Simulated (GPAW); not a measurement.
# Bands by layer and vacuum level of monolayer H-TaSe2, part 2 of 4

Wanted: the bands by layer, the work function or ionisation potential, and valence spectra of monolayer H-TaSe2. The plain 1×1 cell leaves out the charge-density wave that the real sheet forms. Spin–orbit coupling is left out of the bands unless a step names it.

What experiments report for this system:
- Band energy, upper non-dispersive band, below Fermi level: 0.3 eV (ARPES; MBE-grown monolayer on bilayer graphene; 10 K; Weak non-dispersive state, seen in the graphene K-point spectrum and overlapping graphene pi bands; charge density wave phase). “Controlling structure and interfacial interaction of monolayer TaSe2 on bilayer graphene”, 2024, pmc:11018566.
- Band energy, first non-dispersive CDW state, below Fermi level: 0.3 eV (ARPES; MBE monolayer on bilayer graphene; Weak non-dispersive feature seen near graphene K point, overlapping graphene pi bands; charge-density-wave phase on a substrate.). “Controlling structure and interfacial interaction of monolayer TaSe2 on bilayer graphene”, 2024, arxiv:2407.19207.

GPAW 26.7.0; DFT, LDA, PAW datasets of GPAW, plane waves, scalar-relativistic.

So far: Starting point; The crystal that the slab is cut from.

## (3) Relaxation

System of this step: TaSe2. The cell holds 3 atoms: 2 Se and 1 Ta. Cell: a = 3.474 Å, b = 3.474 Å, c = 18.330 Å, α = 90.0°, β = 90.0°, γ = 120.0°. It derives from TaSe2. How the cell was made: sheets cut from a layered crystal; 1 sheet. Regions: L1, 1 atom (1 Se); L2, 1 atom (1 Ta); L3, 1 atom (1 Se). Vacuum lies along c.

The cut or typed positions aren't at rest, and spectra shift with geometry, so the relaxation comes first.

The input, run.py:

```python
import json
import numpy as np
from ase import Atoms
from ase.parallel import paropen
from gpaw import GPAW, PW, FermiDirac, Mixer, MixerDif, setup_paths
from ase.constraints import FixAtoms
from ase.optimize import BFGS
from ase.filters import FrechetCellFilter

atoms = Atoms(['Se', 'Ta', 'Se'],
              cell=[[3.474277, 0.0, 0.0], [-1.737138, 3.008812, 0.0], [0.0, 0.0, 18.33022]],
              scaled_positions=[[0.0, 0.0, 0.59084], [0.666667, 0.333333, 0.50003], [0.0, 0.0, 0.40916]],
              pbc=(True, True, True),
              magmoms=[0.0, -0.6, 0.0])
params = dict(mode=PW(420),
              xc='LDA',
              kpts={'size': (12, 12, 1), 'gamma': True},
              occupations=FermiDirac(0.05),
              nbands=-8,
              maxiter=200,
              txt='gs.txt',
              mixer=MixerDif(0.05, 8, 80))
atoms.calc = calc = GPAW(**params)
opt = BFGS(FrechetCellFilter(atoms, mask=[1, 1, 0, 0, 0, 1]), trajectory='relax.traj', logfile='relax.log')
done = opt.run(fmax=0.03, steps=45)
atoms.get_potential_energy()
ef = calc.get_fermi_level()
nk, ns = len(calc.get_ibz_k_points()), calc.get_number_of_spins()
out = dict(free=atoms.get_potential_energy(force_consistent=True), ef=ef, nel=calc.get_number_of_electrons(), cell=atoms.cell[:], frac=atoms.get_scaled_positions(wrap=False),
           eig=[[calc.get_eigenvalues(k, s) for k in range(nk)] for s in range(ns)], forces=atoms.get_forces(apply_constraint=False), moments=atoms.get_magnetic_moments(), done=bool(done))
out['v'] = calc.get_electrostatic_potential().mean(axis=(0, 1))
with paropen('out.json', 'w') as f:
    json.dump(out, f, default=lambda a: a.tolist())
```

Command:

```
OMP_NUM_THREADS=1 mpirun -n 4 gpaw python run.py > run.log
```

Numbers of over 12 decimals in the logs are rounded to 6 here.

Output:

```text
__  _  _
 | _ |_)|_||  |
 |__||  | ||/\| - 26.7.0

units:  Angstrom and eV
cores:  4
OpenMP: True

Versions:

Paths:

Git-hashes:

OMP_NUM_THREADS: 1

Environment variables:
  GPAW_CPUPY:          False
  GPAW_DEBUG:          False
  GPAW_MPI_BACKEND:    cgpaw
  GPAW_MPI_OPTIONS:    None
  GPAW_NO_C_EXTENSION: False
  GPAW_NO_GPU_MPI:     False
  GPAW_TRACE:          False
  GPAW_USE_GPUS:       False

Input parameters:
  mode=PW(ecut=420.0),
  kpts=MonkhorstPack(size=(12, 12, 1), gamma=True),
  maxiter=200,
  mixer=Pulay(name='pulay', nmaxold=8, beta=0.05, weight=80, sigma=0.015, g_ss=None),
  nbands=-8,
  occupations=Occupations(name='fermi-dirac', width=0.05, fixmagmom=False),
  xc=XC(name='LDA')

Diagonalizing LCAO Hamiltonian
Converting LCAO to pw mode

       Se

            Ta

       Se

Atoms  # Å, Bohr magnetons
|   | symbol |        x |        y |         z |    initial magnetic moments |
|---|--------|----------|----------|-----------|-----------------------------|
| 0 |     Se | 0.000000 | 0.000000 | 10.830227 | ( 0.0000,  0.0000,  0.0000) |
| 1 |     Ta | 1.737140 | 1.002936 |  9.165660 | ( 0.0000,  0.0000, -0.6000) |
| 2 |     Se | 0.000000 | 0.000000 |  7.499993 | ( 0.0000,  0.0000,  0.0000) |

Unit cell  # Å
| periodic |         x |        y |         z |   lengths |     angles |
|----------|-----------|----------|-----------|-----------|------------|
|      yes |  3.474277 | 0.000000 |  0.000000 |  3.474277 |  90.000000 |
|      yes | -1.737138 | 3.008812 |  0.000000 |  3.474277 |  90.000000 |
|      yes |  0.000000 | 0.000000 | 18.330220 | 18.330220 | 119.999994 |

Number of symmetries: 1
Symmetry operations  # r_c * U_cc + t_c -> r_c
|   | kind |            matrix            |
|---|------|------------------------------|
| 0 |  E   |  1, 0, 0,  0, 1, 0,  0, 0, 1 |

BZ-sampling:
  Number of BZ points: 144
  Number of IBZ points: 74

  Monkhorst-Pack size: [12, 12, 1]
  Monkhorst-Pack shift: [0.041667, 0.041667, 0.0]

K-points  # in reciprocal-cell coordinates
|     |                                coordinates |     weight |
|-----|--------------------------------------------|------------|
|   0 | ( -0.00000000,  -0.00000000,   0.00000000) | 0.00694444 |
|   1 | ( -0.00000000,   0.08333333,   0.00000000) | 0.01388889 |
|   2 | ( -0.00000000,   0.16666667,   0.00000000) | 0.01388889 |
|   3 | ( -0.00000000,   0.25000000,   0.00000000) | 0.01388889 |
|   4 | ( -0.00000000,   0.33333333,   0.00000000) | 0.01388889 |
|   5 | ( -0.00000000,   0.41666667,   0.00000000) | 0.01388889 |
|   6 | ( -0.00000000,   0.50000000,   0.00000000) | 0.00694444 |
|   7 | (  0.08333333,  -0.41666667,   0.00000000) | 0.01388889 |
|   8 | (  0.08333333,  -0.33333333,   0.00000000) | 0.01388889 |
|   9 | (  0.08333333,  -0.25000000,   0.00000000) | 0.01388889 |
| ... |                                            |            |
|  73 | (  0.50000000,   0.50000000,   0.00000000) | 0.00694444 |

Plane wave coefficients: 3772
Cutoff: 420.0 eV

Spin-components: 2 (collinear spins)
Bands:           21
Projectors:      16
Spin-degeneracy: 1
Datatype:        complex128

  Storage: CPU
  Wave functions: 187_126_464 bytes (46_781_616 per core)
  Projectors: 102_474_016 bytes (25_618_504 per core)

Parallelization:
  kpt:    4
  domain: 1
  band:   1

Density:
  Valence electrons: 25.0
  Components: 2
  Grid points: [18 18 90]
  Charge: 0.0  # |e|

Potential:
  Grid points: [18 18 90]

species:
  Se:
    name:    Selenium
    Z:       34.0
    valence: 6
    core:    28
    charge:  0.0  # [|e|]
    file:    Se.LDA.gz
    compensation charges:
      type: gauss
      rc: 0.27  # [Å]
      lmax: 2
    cutoffs:
      filter: 1.77  # [Å]
      core: 2.67  # [Å]
    projectors
    | kind |    occ | energy [eV] | rcut [Å] |
    |------|--------|-------------|----------|
    |   4s |  2.000 |     -17.472 |    0.847 |
    |   4p |  4.000 |      -6.656 |    1.005 |
    |    s |        |       9.739 |    0.847 |
    |    p |        |      20.555 |    1.005 |
    |    d |        |       0.000 |    0.847 |

    Using partial waves for Se as LCAO basis

  Ta:
    name:    Tantalum
    Z:       73.0
    valence: 13
    core:    60
    charge:  0.0  # [|e|]
    file:    Ta.LDA.gz
    compensation charges:
      type: gauss
      rc: 0.42  # [Å]
      lmax: 2
    cutoffs:
      filter: 2.36  # [Å]
      core: 3.45  # [Å]
    projectors
    | kind |    occ | energy [eV] | rcut [Å] |
    |------|--------|-------------|----------|
    |   5s |  2.000 |     -72.979 |    1.365 |
    |   6s |  2.000 |      -5.599 |    1.365 |
    |   5p |  6.000 |     -39.590 |    1.349 |
    |   6p |  0.000 |      -1.483 |    1.349 |
    |   5d |  3.000 |      -3.794 |    1.307 |
    |    d |        |      23.417 |    1.307 |

    Using partial waves for Ta as LCAO basis

Reference energy: -555956.666863  # eV

eigensolver:
  PPCG
  Converge bands: occupied
  niter=2

density mixing:
  Pulay-Mixer
  Linear mixing parameters: 0.05
  Old densities: 8
  Fourier metric: weight=80, sigma=0.015

occupation numbers:
  Fermi-Dirac:
    width: 0.0500  # eV

poisson solver:
  ecut: 3360.0  # eV

xc functional:
  name: None

Initialization done in: 1.878 s

convergence criteria:
- Maximum [total energy] change in last 3 cyles: 0.0005 eV / valence electron
- Maximum integral of absolute [dens]ity change: 0.0001 electrons / valence electron
- Maximum integral of absolute [eigenst]ate change: 4e-08 eV^2 / valence electron
maximum number of iterations: 200

SCF iterations
|iter     |     time |      energy | eigst |  dens |  magmom |
|---------|----------|-------------|-------|-------|---------|
|iter:   1|       0s |  -21.869154 | -0.08 |       |  -0.5990|
|iter:   2|       6s |  -21.802621 | -1.81 | -1.10 |  -0.5817|
|iter:   3|      11s |  -21.577431 | -1.72 | -1.13 |  -0.4858|
|iter:   4|      17s |  -21.540392 | -2.63 | -1.34 |  -0.4312|
|iter:   5|      22s |  -21.532710 | -2.55 | -1.46 |  -0.3478|
|iter:   6|      28s |  -21.532148c| -2.88 | -1.66 |  -0.2184|
|iter:   7|      33s |  -21.531152c| -3.66 | -2.10 |  -0.2097|
|iter:   8|      38s |  -21.532222c| -4.23 | -2.25 |  -0.1665|
|iter:   9|      44s |  -21.532818c| -4.32 | -2.38 |  -0.1389|
|iter:  10|      49s |  -21.532892c| -5.08 | -2.45 |  -0.1298|
|iter:  11|      55s |  -21.533503c| -5.32 | -2.55 |  -0.0921|
|iter:  12|      60s |  -21.533843c| -5.53 | -2.72 |  -0.0631|
|iter:  13|      65s |  -21.534116c| -5.32 | -2.90 |  -0.0216|
|iter:  14|      71s |  -21.534148c| -5.95 | -3.33 |  -0.0066|
|iter:  15|      76s |  -21.534149c| -6.91 | -3.74 |  -0.0055|
[...]
| 0.000918 |  0.000000 |  0.000000 |
| 0.000000 |  0.000918 | -0.000000 |
| 0.000000 | -0.000000 |  0.000975 |

Stress computation time: 2.396  # s

Forces  # eV/Ang
|        x |        y |        z |
|----------|----------|----------|
[...]
| -0.00000 |  0.00000 | -0.00564 |  # Ta   1
|  0.00000 | -0.00000 |  0.02440 |  # Se   2

Force computation time: 0.255  # s
Interpolating wave functions to new cell

       Se

            Ta

       Se

Atoms  # Å, Bohr magnetons
|   | symbol |        x |         y |         z |    initial magnetic moments |
|---|--------|----------|-----------|-----------|-----------------------------|
| 0 |     Se | 0.000001 | -0.000000 | 10.824214 | ( 0.0000,  0.0000, -0.0000) |
| 1 |     Ta | 1.695963 |  0.979164 |  9.165418 | ( 0.0000,  0.0000, -0.0000) |
| 2 |     Se | 0.000001 | -0.000000 |  7.506271 | ( 0.0000,  0.0000,  0.0000) |

Unit cell  # Å
| periodic |         x |         y |         z |   lengths |     angles |
|----------|-----------|-----------|-----------|-----------|------------|
|      yes |  3.391924 | -0.000000 |  0.000000 |  3.391924 |  90.000000 |
|      yes | -1.695962 |  2.937493 |  0.000000 |  3.391924 |  90.000000 |
|      yes |  0.000000 |  0.000000 | 18.330220 | 18.330220 | 120.000000 |

Number of symmetries: 1
Symmetry operations  # r_c * U_cc + t_c -> r_c
|   | kind |            matrix            |
|---|------|------------------------------|
| 0 |  E   |  1, 0, 0,  0, 1, 0,  0, 0, 1 |

BZ-sampling:
  Number of BZ points: 144
  Number of IBZ points: 74

  Monkhorst-Pack size: [12, 12, 1]
  Monkhorst-Pack shift: [0.041667, 0.041667, 0.0]

K-points  # in reciprocal-cell coordinates
|     |                                coordinates |     weight |
|-----|--------------------------------------------|------------|
[...]
|   3 | ( -0.00000000,   0.25000000,   0.00000000) | 0.01388889 |
|   4 | ( -0.00000000,   0.33333333,   0.00000000) | 0.01388889 |
|   5 | ( -0.00000000,   0.41666667,   0.00000000) | 0.01388889 |
|   6 | ( -0.00000000,   0.50000000,   0.00000000) | 0.00694444 |
|   7 | (  0.08333333,  -0.41666667,   0.00000000) | 0.01388889 |
|   8 | (  0.08333333,  -0.33333333,   0.00000000) | 0.01388889 |
|   9 | (  0.08333333,  -0.25000000,   0.00000000) | 0.01388889 |
| ... |                                            |            |
|  73 | (  0.50000000,   0.50000000,   0.00000000) | 0.00694444 |

Plane wave coefficients: 3595
Cutoff: 420.0 eV

Spin-components: 2 (collinear spins)
Bands:           21
Projectors:      16
Spin-degeneracy: 1
Datatype:        complex128

  Storage: CPU
  Wave functions: 176_683_584 bytes (44_170_896 per core)
  Projectors: 96_755_296 bytes (24_188_824 per core)

Parallelization:
  kpt:    4
  domain: 1
  band:   1

Density:
  Valence electrons: 25.0
  Components: 2
  Grid points: [18 18 90]
  Charge: 0.0  # |e|

Potential:
  Grid points: [18 18 90]

species:
  Se:
    name:    Selenium
    Z:       34.0
    valence: 6
    core:    28
    charge:  0.0  # [|e|]
    file:    Se.LDA.gz
    compensation charges:
      type: gauss
      rc: 0.27  # [Å]
      lmax: 2
    cutoffs:
      filter: 1.77  # [Å]
      core: 2.67  # [Å]
    projectors
    | kind |    occ | energy [eV] | rcut [Å] |
    |------|--------|-------------|----------|
    |   4s |  2.000 |     -17.472 |    0.847 |
    |   4p |  4.000 |      -6.656 |    1.005 |
    |    s |        |       9.739 |    0.847 |
    |    p |        |      20.555 |    1.005 |
    |    d |        |       0.000 |    0.847 |

    Using partial waves for Se as LCAO basis

  Ta:
    name:    Tantalum
    Z:       73.0
    valence: 13
    core:    60
    charge:  0.0  # [|e|]
    file:    Ta.LDA.gz
    compensation charges:
      type: gauss
      rc: 0.42  # [Å]
      lmax: 2
    cutoffs:
      filter: 2.36  # [Å]
      core: 3.45  # [Å]
    projectors
    | kind |    occ | energy [eV] | rcut [Å] |
    |------|--------|-------------|----------|
    |   5s |  2.000 |     -72.979 |    1.365 |
    |   6s |  2.000 |      -5.599 |    1.365 |
    |   5p |  6.000 |     -39.590 |    1.349 |
    |   6p |  0.000 |      -1.483 |    1.349 |
    |   5d |  3.000 |      -3.794 |    1.307 |
    |    d |        |      23.417 |    1.307 |

    Using partial waves for Ta as LCAO basis

Reference energy: -555956.666863  # eV

eigensolver:
  PPCG
  Converge bands: occupied
  niter=2

density mixing:
  Pulay-Mixer
  Linear mixing parameters: 0.05
  Old densities: 8
  Fourier metric: weight=80, sigma=0.015

occupation numbers:
  Fermi-Dirac:
    width: 0.0500  # eV

poisson solver:
  ecut: 3360.0  # eV

xc functional:
  name: None

Initialization done in: 0.717 s

convergence criteria:
- Maximum [total energy] change in last 3 cyles: 0.0005 eV / valence electron
- Maximum integral of absolute [dens]ity change: 0.0001 electrons / valence electron
- Maximum integral of absolute [eigenst]ate change: 4e-08 eV^2 / valence electron
maximum number of iterations: 200

SCF iterations
|iter     |     time |      energy | eigst |  dens |  magmom |
|---------|----------|-------------|-------|-------|---------|
|iter:   1|     367s |  -21.600650 | -2.97 |       |  -0.0000|
|iter:   2|     373s |  -21.600337 | -4.67 | -2.58 |  -0.0000|
|iter:   3|     378s |  -21.599866c| -4.66 | -2.65 |  -0.0000|
|iter:   4|     383s |  -21.599665c| -4.80 | -2.87 |  -0.0000|
|iter:   5|     389s |  -21.599648c| -5.94 | -3.35 |  -0.0000|
|iter:   6|     394s |  -21.599646c| -6.55 | -3.55 |  -0.0000|
|iter:   7|     399s |  -21.599639c| -6.52 | -3.59 |  -0.0000|
|iter:   8|     404s |  -21.599638c| -7.08 | -3.86 |  -0.0000|
|iter:   9|     410s |  -21.599638c| -6.94 | -3.98 |  -0.0000|
|iter:  10|     415s |  -21.599639c| -7.52c| -4.74c|  -0.0000|

Converged in 10 steps
SCF loop duration: 52.502 s (5.250 s/step)
Energy contributions relative to reference atoms: (reference = -555956.666863)

Energy contributions:
  Kinetic:          28.893453
  Coulomb:         -28.734399
  Zero:             -0.371991
  External:          0.000000
  Xc:              -21.376800
  Entropy:          -0.019804
  Spinorbit:         0.000000
  ----------------------------
  Free energy:     -21.609541
  Extrapolated:    -21.599639

dipole moment: (-34.511044, 19.924991, 0.000177)  # |e|*Ang

Total magnetic moment: (0.000000, 0.000000, -0.000000)

Local magnetic moments
|        x |        y |         z |
|----------|----------|-----------|
| 0.000000 | 0.000000 | -0.000000 |  # Se   0
| 0.000000 | 0.000000 | -0.000000 |  # Ta   1
| 0.000000 | 0.000000 | -0.000000 |  # Se   2

Fermi level: -1.113
Eigenvalues  # (at kpt = [-0.000, -0.000, 0.000])
| band index |      eig [eV] | occ [0-1] |      eig [eV] | occ [0-1] |
|------------|---------------|-----------|---------------|-----------|
[...]
|        ... |               |           |               |           |
[...]
|         13 |         2.296 |     0.000 |         2.296 |     0.000 |
|         14 |         2.296 |     0.000 |         2.296 |     0.000 |
|         15 |         2.430 |     0.000 |         2.430 |     0.000 |
|         16 |         2.430 |     0.000 |         2.430 |     0.000 |
|         17 |         3.250 |     0.000 |         3.250 |     0.000 |
|         18 |         4.270 |     0.000 |         4.270 |     0.000 |
|         19 |         4.283 |     0.000 |         4.283 |     0.000 |
|         20 |         5.243 |     0.000 |         5.243 |     0.000 |

No gap
No difference between direct/indirect transitions

Stress tensor  # eV/Ang^3
|        x |         y |         z |
|----------|-----------|-----------|
| 0.000233 |  0.000000 |  0.000000 |
| 0.000000 |  0.000233 | -0.000000 |
| 0.000000 | -0.000000 |  0.000759 |

Stress computation time: 2.387  # s

Forces  # eV/Ang
|        x |        y |        z |
|----------|----------|----------|
| -0.00000 |  0.00000 | -0.00890 |  # Se   0
|  0.00000 | -0.00000 | -0.00374 |  # Ta   1
| -0.00000 | -0.00000 |  0.01262 |  # Se   2

Force computation time: 0.257  # s
```

It took 7.1 min on 4 MPI ranks of Arm Neoverse V1, shared host; 28 min of CPU time.

The steps of the relaxation:

| step | energy less that of the first step (eV) | largest force (eV/Å) | volume (Å³) |
| --- | --- | --- | --- |
| 1 | 0.0000 | 0.5277 | 191.61 |
| 2 | -0.0263 | 0.3411 | 189.99 |
| 3 | -0.0602 | 0.2558 | 184.63 |
| 4 | -0.0619 | 0.1990 | 184.57 |
| 5 | -0.0656 | 0.0244 | 183.09 |
| 6 | -0.0655 | 0.0126 | 182.64 |

| cell as run | before | after | change |
| --- | --- | --- | --- |
| a (Å) | 3.474 | 3.392 | -2.4 % |
| b (Å) | 3.474 | 3.392 | -2.4 % |

Final coordinates:

```xyz
3
Lattice="3.3919 0.0000 0.0000 -1.6960 2.9375 0.0000 0.0000 0.0000 18.3302" Properties=species:S:1:pos:R:3
Se    0.0000    0.0000   10.8242
Ta    1.6960    0.9792    9.1654
Se    0.0000    0.0000    7.5063
```

This step gave:

```yaml
free_energy: -21.61 eV
fermi_energy: -1.113 eV
work_function_upper_face: 5.638 eV
work_function_lower_face: 5.638 eV
```

The relaxation ends with a reported largest force of 0.013 eV/Å.

[end of part 2 of 4]

[Logs are printed without paths, hosts, clocks, repeated set-up lines and the standing remarks that a program may print on its own settings, such as how far it seeks lower states.]

[Hosts, paths, dates, database ids (printed as entryN), source tags and the programs' standing remarks are cut or masked in the printed files.]

[Maps of the electrostatic potential energy from the unnamed code leave out the sawtooth potential of an applied field or a dipole correction, so their vacuum need not be flat; work functions include it.]
